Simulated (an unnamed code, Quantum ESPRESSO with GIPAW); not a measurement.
**Li2S: NMR parameters from first principles**

Aim: the magnetic shielding of every site in Li2S.

Method: DFT, PBE, plane-wave PAW (pslibrary 1.0.0 recipes), scalar-relativistic, GIPAW; a patched development version of the program, in Quantum ESPRESSO with GIPAW 8.0dev (patched build).

### Step 1. The structure

It takes space group Fm-3m (No. 225, cubic). Conventional cell: a = 5.689 Å, b = 5.689 Å, c = 5.689 Å, α = 90.00°, β = 90.00°, γ = 90.00°. S has 8 Li at 2.46 Å nearest. Nearest to Li lie 4 S at 2.46 Å. Farther neighbours and most contacts between anions are not listed.

As a file:

```cif
data_structure
_symmetry_space_group_name_H-M 'P 1'
_symmetry_Int_Tables_number 1
_cell_length_a 4.0227
_cell_length_b 4.0227
_cell_length_c 4.0227
_cell_angle_alpha 60.000
_cell_angle_beta 60.000
_cell_angle_gamma 60.000
_cell_volume 46.03
loop_
_atom_site_label
_atom_site_type_symbol
_atom_site_fract_x
_atom_site_fract_y
_atom_site_fract_z
_atom_site_occupancy
S1 S 0.00000 0.00000 0.00000 1
Li2 Li 0.75000 0.75000 0.75000 1
Li3 Li 0.25000 0.25000 0.25000 1
```

The cell is an entry of the Crystallography Open Database; it need not be the form that is stable at ambient conditions.

A relaxation of the atoms beforehand (unnamed code) moved none by more than 0.003 Å.

### Step 2. Self-consistent run

First the ground state. The response equations take the occupied wavefunctions as exact, so conv_thr is set much tighter than for an energy. No empty states are asked for: the response is solved without them. The mesh has a spacing of 0.32 Å⁻¹ at most. The PAW files were made with ld1.x from the pslibrary 1.0.0 recipes, with GIPAW reconstruction switched on.

Input file scf.in:

```
&control
  calculation = 'scf'
  prefix = 'x'
  outdir = './tmp/'
  pseudo_dir = './'
/
&system
  ibrav = 0
  nat = 3
  ntyp = 2
  ecutwfc = 55
  ecutrho = 330
  nbnd = 6
/
&electrons
  conv_thr = 1.0d-10
  mixing_beta = 0.7
  electron_maxstep = 100
/
ATOMIC_SPECIES
  S 32.060 S.pbe-n-kjpaw_psl.1.0.0-gipaw.UPF
  Li 6.940 Li.pbe-sl-kjpaw_psl.1.0.0-gipaw.UPF
CELL_PARAMETERS angstrom
  0.00000000 2.84450000 2.84450000
  2.84450000 0.00000000 2.84450000
  2.84450000 2.84450000 0.00000000
ATOMIC_POSITIONS crystal
  S 0.00000000 0.00000000 0.00000000
  Li 0.75000000 0.75000000 0.75000000
  Li 0.25000000 0.25000000 0.25000000
K_POINTS automatic
  6 6 6 0 0 0
```

Launch:

```bash
> mpirun -np 2 pw.x -nk 2 -in scf.in > scf.out
```

The program printed:

```text
using ibrav=0 with symmetry is DISCOURAGED, use correct ibrav instead

     bravais-lattice index     =            0
     lattice parameter (alat)  =       7.6019  a.u.
     unit-cell volume          =     310.6307 (a.u.)^3
     number of atoms/cell      =            3
     number of atomic types    =            2
     number of electrons       =        12.00
     number of Kohn-Sham states=            6
     kinetic-energy cutoff     =      55.0000  Ry
     charge density cutoff     =     330.0000  Ry
     scf convergence threshold =      1.0E-10
     mixing beta               =       0.7000
     number of iterations used =            8  plain     mixing
     Exchange-correlation= SLA-PW-PBX-PBC
                           (   1   4   3   4   0   0   0)
[...]
S                 6.00    32.06000     S ( 1.00)
     Li                3.00     6.94000     Li( 1.00)

     48 Sym. Ops., with inversion, found
[...]
number of k points=    16
[...]
Dense  grid:    31283 G-vectors     FFT dimensions: (  45,  45,  45)

     Smooth grid:    17153 G-vectors     FFT dimensions: (  36,  36,  36)

     Initial potential from superposition of free atoms

     starting charge      11.9908, renormalised to      12.0000
     Starting wfcs are   14 randomized atomic wfcs

     Self-consistent Calculation

     iteration #  1     ecut=    55.00 Ry     beta= 0.70
     Davidson diagonalization with overlap
     ethr =  1.00E-02,  avg # of iterations =  1.3

     Threshold (ethr) on eigenvalues was too large:
     Diagonalizing with lowered threshold

     Davidson diagonalization with overlap
     ethr =  8.78E-04,  avg # of iterations =  2.1

     total energy              =     -96.63797739 Ry
     estimated scf accuracy    <       0.09585407 Ry

     iteration #  2     ecut=    55.00 Ry     beta= 0.70
     Davidson diagonalization with overlap
     ethr =  7.99E-04,  avg # of iterations =  4.0

     total energy              =     -96.67097504 Ry
     estimated scf accuracy    <       0.03060855 Ry

     iteration #  3     ecut=    55.00 Ry     beta= 0.70
[...]
total energy              =     -96.67695646 Ry
     estimated scf accuracy    <       0.00085246 Ry

[...]
total energy              =     -96.67790435 Ry
[...]
iteration # 10     ecut=    55.00 Ry     beta= 0.70
     Davidson diagonalization with overlap
     ethr =  7.94E-11,  avg # of iterations =  3.4

     total energy              =     -96.67790435 Ry
     estimated scf accuracy    <          2.1E-09 Ry

     iteration # 11     ecut=    55.00 Ry     beta= 0.70
     Davidson diagonalization with overlap
     ethr =  1.77E-11,  avg # of iterations =  3.6

     End of self-consistent calculation
     [one-electron energies left out]

!    total energy              =     -96.67790435 Ry
     total all-electron energy =      -828.779038 Ry
     estimated scf accuracy    <          5.4E-11 Ry

     The total energy is the sum of the following terms:
     one-electron contribution =     -18.54184879 Ry
     hartree contribution      =      10.55410780 Ry
     xc contribution           =     -12.50568228 Ry
     ewald contribution        =     -30.22487716 Ry
     one-center paw contrib.   =     -45.95960392 Ry

     convergence has been achieved in  11 iterations
[...]
JOB DONE.
```

Run time: 18 s. Hardware: 2 MPI ranks of Arm Neoverse N1, shared host; peak memory 0.27 GiB.

It converged in 11 cycles to an estimated accuracy of 5e-11 Ry, on 16 irreducible k-points.

### Step 3. Magnetic response

The job finds the current that a weak uniform field induces (applied as a long wave, q_gipaw) and the field that this current makes at each nucleus. On atoms with p or d valence electrons much of the paramagnetic part arises close to the nucleus, where the PAW partial waves rebuild the true states. pawproj makes the reconstruction use the PAW data sets' own projectors.

Input file nmr.in:

```
&inputgipaw
  job = 'nmr'
  prefix = 'x'
  tmp_dir = './tmp/'
  restart_mode = 'from_scratch'
  verbosity = 'low'
  q_gipaw = 0.01
  spline_ps = .true.
  conv_threshold = 1.0d-14
  use_nmr_macroscopic_shape = .true.
  pawproj(1) = .true.
  pawproj(2) = .true.
/
```

Launch:

```bash
> mpirun -np 2 gipaw.x -nk 2 -in nmr.in > nmr.out
```

The program printed:

```text
[banner, memory and clock lines left out]
[a note of our patched build left out]

     Parallelizing q-star over 1 images

     IMPORTANT: XC functional enforced from input :
     Exchange-correlation= PBE
                           (   1   4   3   4   0   0   0)
     Any further DFT definition will be discarded
     Please, verify this is what you really want
[...]
alpha_pv=     88.3008 eV

     spline_ps is .false., expect some extrapolation errors

     q-space interpolation up to    66.00 Rydberg

     GIPAW job: nmr
     NMR macroscopic correction: yes
             0.6667          0.0000          0.0000
             0.0000          0.6667          0.0000
             0.0000          0.0000          0.6667
[...]
Computing the magnetic susceptibility     isolve=0    ethr=  0.1000E-13
     Starting from scratch
     k-point #    1 of     8      pool #  1    cpu time:       2.5
[...]
End of magnetic susceptibility calculation

     f-sum rule (1st term):
           -10.2480          0.0000         -0.0000
             0.0000        -10.2480          0.0000
            -0.0000          0.0000        -10.2480

     f-sum rule (2nd term):
            -0.0590         -0.0000          0.0000
            -0.0000         -0.0590         -0.0000
             0.0000          0.0000         -0.0590

     f-sum rule (should be   -10.3010):
           -10.3070          0.0000         -0.0000
             0.0000        -10.3070          0.0000
            -0.0000          0.0000        -10.3070

[... susceptibilities left out ...]
     Contributions to the NMR chemical shifts: -------------------------------

     Macroscopic shape contribution in ppm:                    9.49
             9.4882          0.0000         -0.0000
             0.0000          9.4882          0.0000
            -0.0000          0.0000          9.4882

     Core contribution in ppm:

     Atom  1  S   pos: (  0.000000  0.000000  0.000000)  core sigma:         979.79
     Atom  2  Li  pos: (  1.060660  1.060660  1.060660)  core sigma:           0.00
     Atom  3  Li  pos: (  0.353553  0.353553  0.353553)  core sigma:           0.00

     Bare contribution in ppm:

     Atom  1  S   pos: (  0.000000  0.000000  0.000000)  bare sigma:          58.36
[...]
Atom  2  Li  pos: (  1.060660  1.060660  1.060660)  bare sigma:           9.80
[...]
Atom  3  Li  pos: (  0.353553  0.353553  0.353553)  bare sigma:           9.80
[...]
Diamagnetic contribution in ppm:

     Atom  1  S   pos: (  0.000000  0.000000  0.000000)  dia sigma:          -5.22
[...]
Atom  2  Li  pos: (  1.060660  1.060660  1.060660)  dia sigma:          70.22
[...]
Atom  3  Li  pos: (  0.353553  0.353553  0.353553)  dia sigma:          70.22
[...]
Paramagnetic contribution in ppm:

     Atom  1  S   pos: (  0.000000  0.000000  0.000000)  para sigma:        -352.56
[...]
Atom  2  Li  pos: (  1.060660  1.060660  1.060660)  para sigma:          -2.70
[...]
Atom  3  Li  pos: (  0.353553  0.353553  0.353553)  para sigma:          -2.70
[...]
Paramagnetic US occ-occ contribution in ppm:

     Atom  1  S   pos: (  0.000000  0.000000  0.000000)  para_oo sigma:          -0.57
[...]
Atom  2  Li  pos: (  1.060660  1.060660  1.060660)  para_oo sigma:          -0.01
[...]
Atom  3  Li  pos: (  0.353553  0.353553  0.353553)  para_oo sigma:          -0.01
[...]
Paramagnetic US L_R Q_R contribution in ppm:

     Atom  1  S   pos: (  0.000000  0.000000  0.000000)  para_lq sigma:         115.47
[...]
Atom  2  Li  pos: (  1.060660  1.060660  1.060660)  para_lq sigma:          -0.14
[...]
Atom  3  Li  pos: (  0.353553  0.353553  0.353553)  para_lq sigma:          -0.14
[...]
Total NMR chemical shifts in ppm: ---------------------------------------
     (adopting the Simpson convention for anisotropy and asymmetry)-----------

     Atom  1  S   pos: (  0.000000  0.000000  0.000000)  Total sigma:         804.77
           804.7663          0.0000         -0.0000
             0.0000        804.7663         -0.0000
            -0.0000         -0.0000        804.7663

     S       1    anisotropy:      0.00    eta:    0.0000
[...]
Atom  2  Li  pos: (  1.060660  1.060660  1.060660)  Total sigma:          86.66
            86.6604         -0.0000         -0.0000
            -0.0000         86.6604          0.0000
            -0.0000          0.0000         86.6604

     Li      2    anisotropy:     -0.00    eta:    0.0000
[...]
Atom  3  Li  pos: (  0.353553  0.353553  0.353553)  Total sigma:          86.66
[... its tensor is left out ...]
```

The job ended after 94 s (2 MPI ranks; peak memory 0.18 GiB).

The f-sum rule is met to 0.0060 of 10.3 (0.06 %). Converged shieldings require that this miss be small, but a small miss does not prove them.

From the symmetric part of each tensor, with principal values σ11 ≤ σ22 ≤ σ33: σ_iso is their mean, the span is σ33 − σ11 and the skew 3(σ_iso − σ22)/span. (gipaw.x prints an anisotropy in another convention.)

| site | atom no. | atoms in cell | σ_iso (ppm) | span (ppm) | skew |
| --- | --- | --- | --- | --- | --- |
| S | 1 | 1 | 795.3 | 0.0 | - |
| Li | 2 | 2 | 77.17 | 0.00 | - |

The printed totals hold a macroscopic shape term of 9.5 ppm, which is taken off the shieldings here and below (some reference lines add a sphere's term back, as they say). It is the term of a spherical sample, from the valence susceptibility, a rough estimate, since the susceptibility converges slowly and lacks part of the PAW terms. Differences within the crystal don't depend on it, but shieldings of different compounds can't be compared to better than a few ppm without it.

S and Li sit on cubic site symmetry, where the tensor must be isotropic.

The quadrupolar nuclei (7Li and 33S) sit on sites where the field gradient vanishes by symmetry, so they have no quadrupolar coupling.

### Step 4. From shieldings to shifts

A shielding is counted from the bare nucleus and a shift from a reference compound, with the opposite sign. Here the reference is a mean over several measured solids, with the slope held at one.

Reference lines, from the same functional and files: 7Li: δ = (87.99 − σ), zero at aqueous Li+, fitted to 4 measured values, from Li2O, LiBr, LiCl and LiF, with a scatter of 1.2 ppm r.m.s. (this compound left out), with σ taken with the shape term of a sphere (9.5 ppm here). Kinds of site that fitted badly were split off after the misses were seen, so the scatter is that of the points kept.

Covalently bonded atoms count as neighbours within 1.18 times the sum of their radii. Otherwise a cation's neighbours lie within 1.2 times its shortest bond (1.3 for large cations, each anion's radius taken off where they differ), and an anion's are the cations that count it.

| site | atom no. | atoms in cell | surroundings | bonds (Å) | δ_iso (ppm) |
| --- | --- | --- | --- | --- | --- |
| S | 1 | 1 | bound to Li8 | 2.463 | - |
| Li | 2 | 2 | LiS4 | 2.463 | 1.33 |

Simulated spectrum, 7Li fast MAS, 14.1 T (233.3 MHz), lines broadened by 0.5 ppm; rigid lattice, with dipolar and J couplings and satellite transitions left out: a single narrow line at 1.33 ppm.

### Step 5. Cost against result

Each row names what was changed: another mesh tests the sampling of the zone; another functional shows how far the paramagnetic term hangs on the exchange-correlation form.

Changes of σ_iso (ppm) against the run above (PBE, cutoffs 55 and 330 Ry, mesh 6×6×6, 3.7 min). Times are CPU times of pw.x and gipaw.x together, on 2 MPI ranks of Arm Neoverse N1, shared host; on a shared host they are rough. A run is marked as doubtful where the f-sum miss passes 0.015 electrons, or that much for each three atoms in larger cells (with Tl, Pb, Hg, Bi or Sn a third of that, or a mesh spacing over 0.26 Å⁻¹), or where the susceptibility is unphysically large.

| run | CPU time | f-sum miss | S | Li |
| --- | --- | --- | --- | --- |
| mesh 3×3×3 (marked) | 81 s | 0.40 | -67.5 | -1.43 |
| PBEsol | 3.7 min | 0.0069 | -16.1 | -0.50 |
| Wu-Cohen | 3.5 min | 0.0069 | -18.3 | -0.10 |

The largest move is -67.5 ppm, on S, from mesh 3×3×3.

### Step 6. A run with a fault

One more run, with a slip of the kind that is easily made.

scf.in, as its differences from that of step 2:

```diff
@@ -26,3 +26,3 @@
   2.84450000 2.84450000 0.00000000
-ATOMIC_POSITIONS crystal
+ATOMIC_POSITIONS cristal
   S 0.00000000 0.00000000 0.00000000
```

Launch:

```bash
> mpirun -np 2 pw.x -nk 2 -in scf.in > scf.out
```

The program printed:

```text
Error in routine read_cards:
     unknown option for ATOMIC_POSITION: ATOMIC_POSITIONS CRISTAL

     stopping ...
```

It took 0.81 s on 2 MPI ranks; peak memory 0.09 GiB.

The program stopped with an error: Error in routine read_cards: unknown option for ATOMIC_POSITION: ATOMIC_POSITIONS CRISTAL. The fault: a misspelt option of a card. 

### Step 7. Results

```yaml
7li_shift: 1.33 ppm
33s_shielding_without_shape_term: 795.3 ppm
```

In words: 7Li has one site (LiS4), with isotropic shift 1.33 ppm. A finer mesh and a higher cutoff were not carried through on these files. The largest change with the functional is 18.3 ppm in absolute shielding; part of that drops out once each functional has its own reference line. This build of gipaw.x prints that it is not audited and that its numbers are no references by themselves. It also reports spline_ps as false although the input sets it; why was not traced. 1 further run of this session failed or came with warnings and is not shown (1 ended with a warning from the program).

[Banner, clock, file and message-heading lines were taken out of the pw.x and gipaw.x logs.]

[Logs are printed without paths, hosts, clocks, repeated set-up lines and the standing remarks that a program may print on its own settings, such as how far it seeks lower states.]

[Hosts, paths, dates, database ids (printed as entryN), source tags and the programs' standing remarks are cut or masked in the printed files.]

[Where no reference line passes its bar on scatter, no shift is given, so a measured shift of this compound may stand uncompared.]
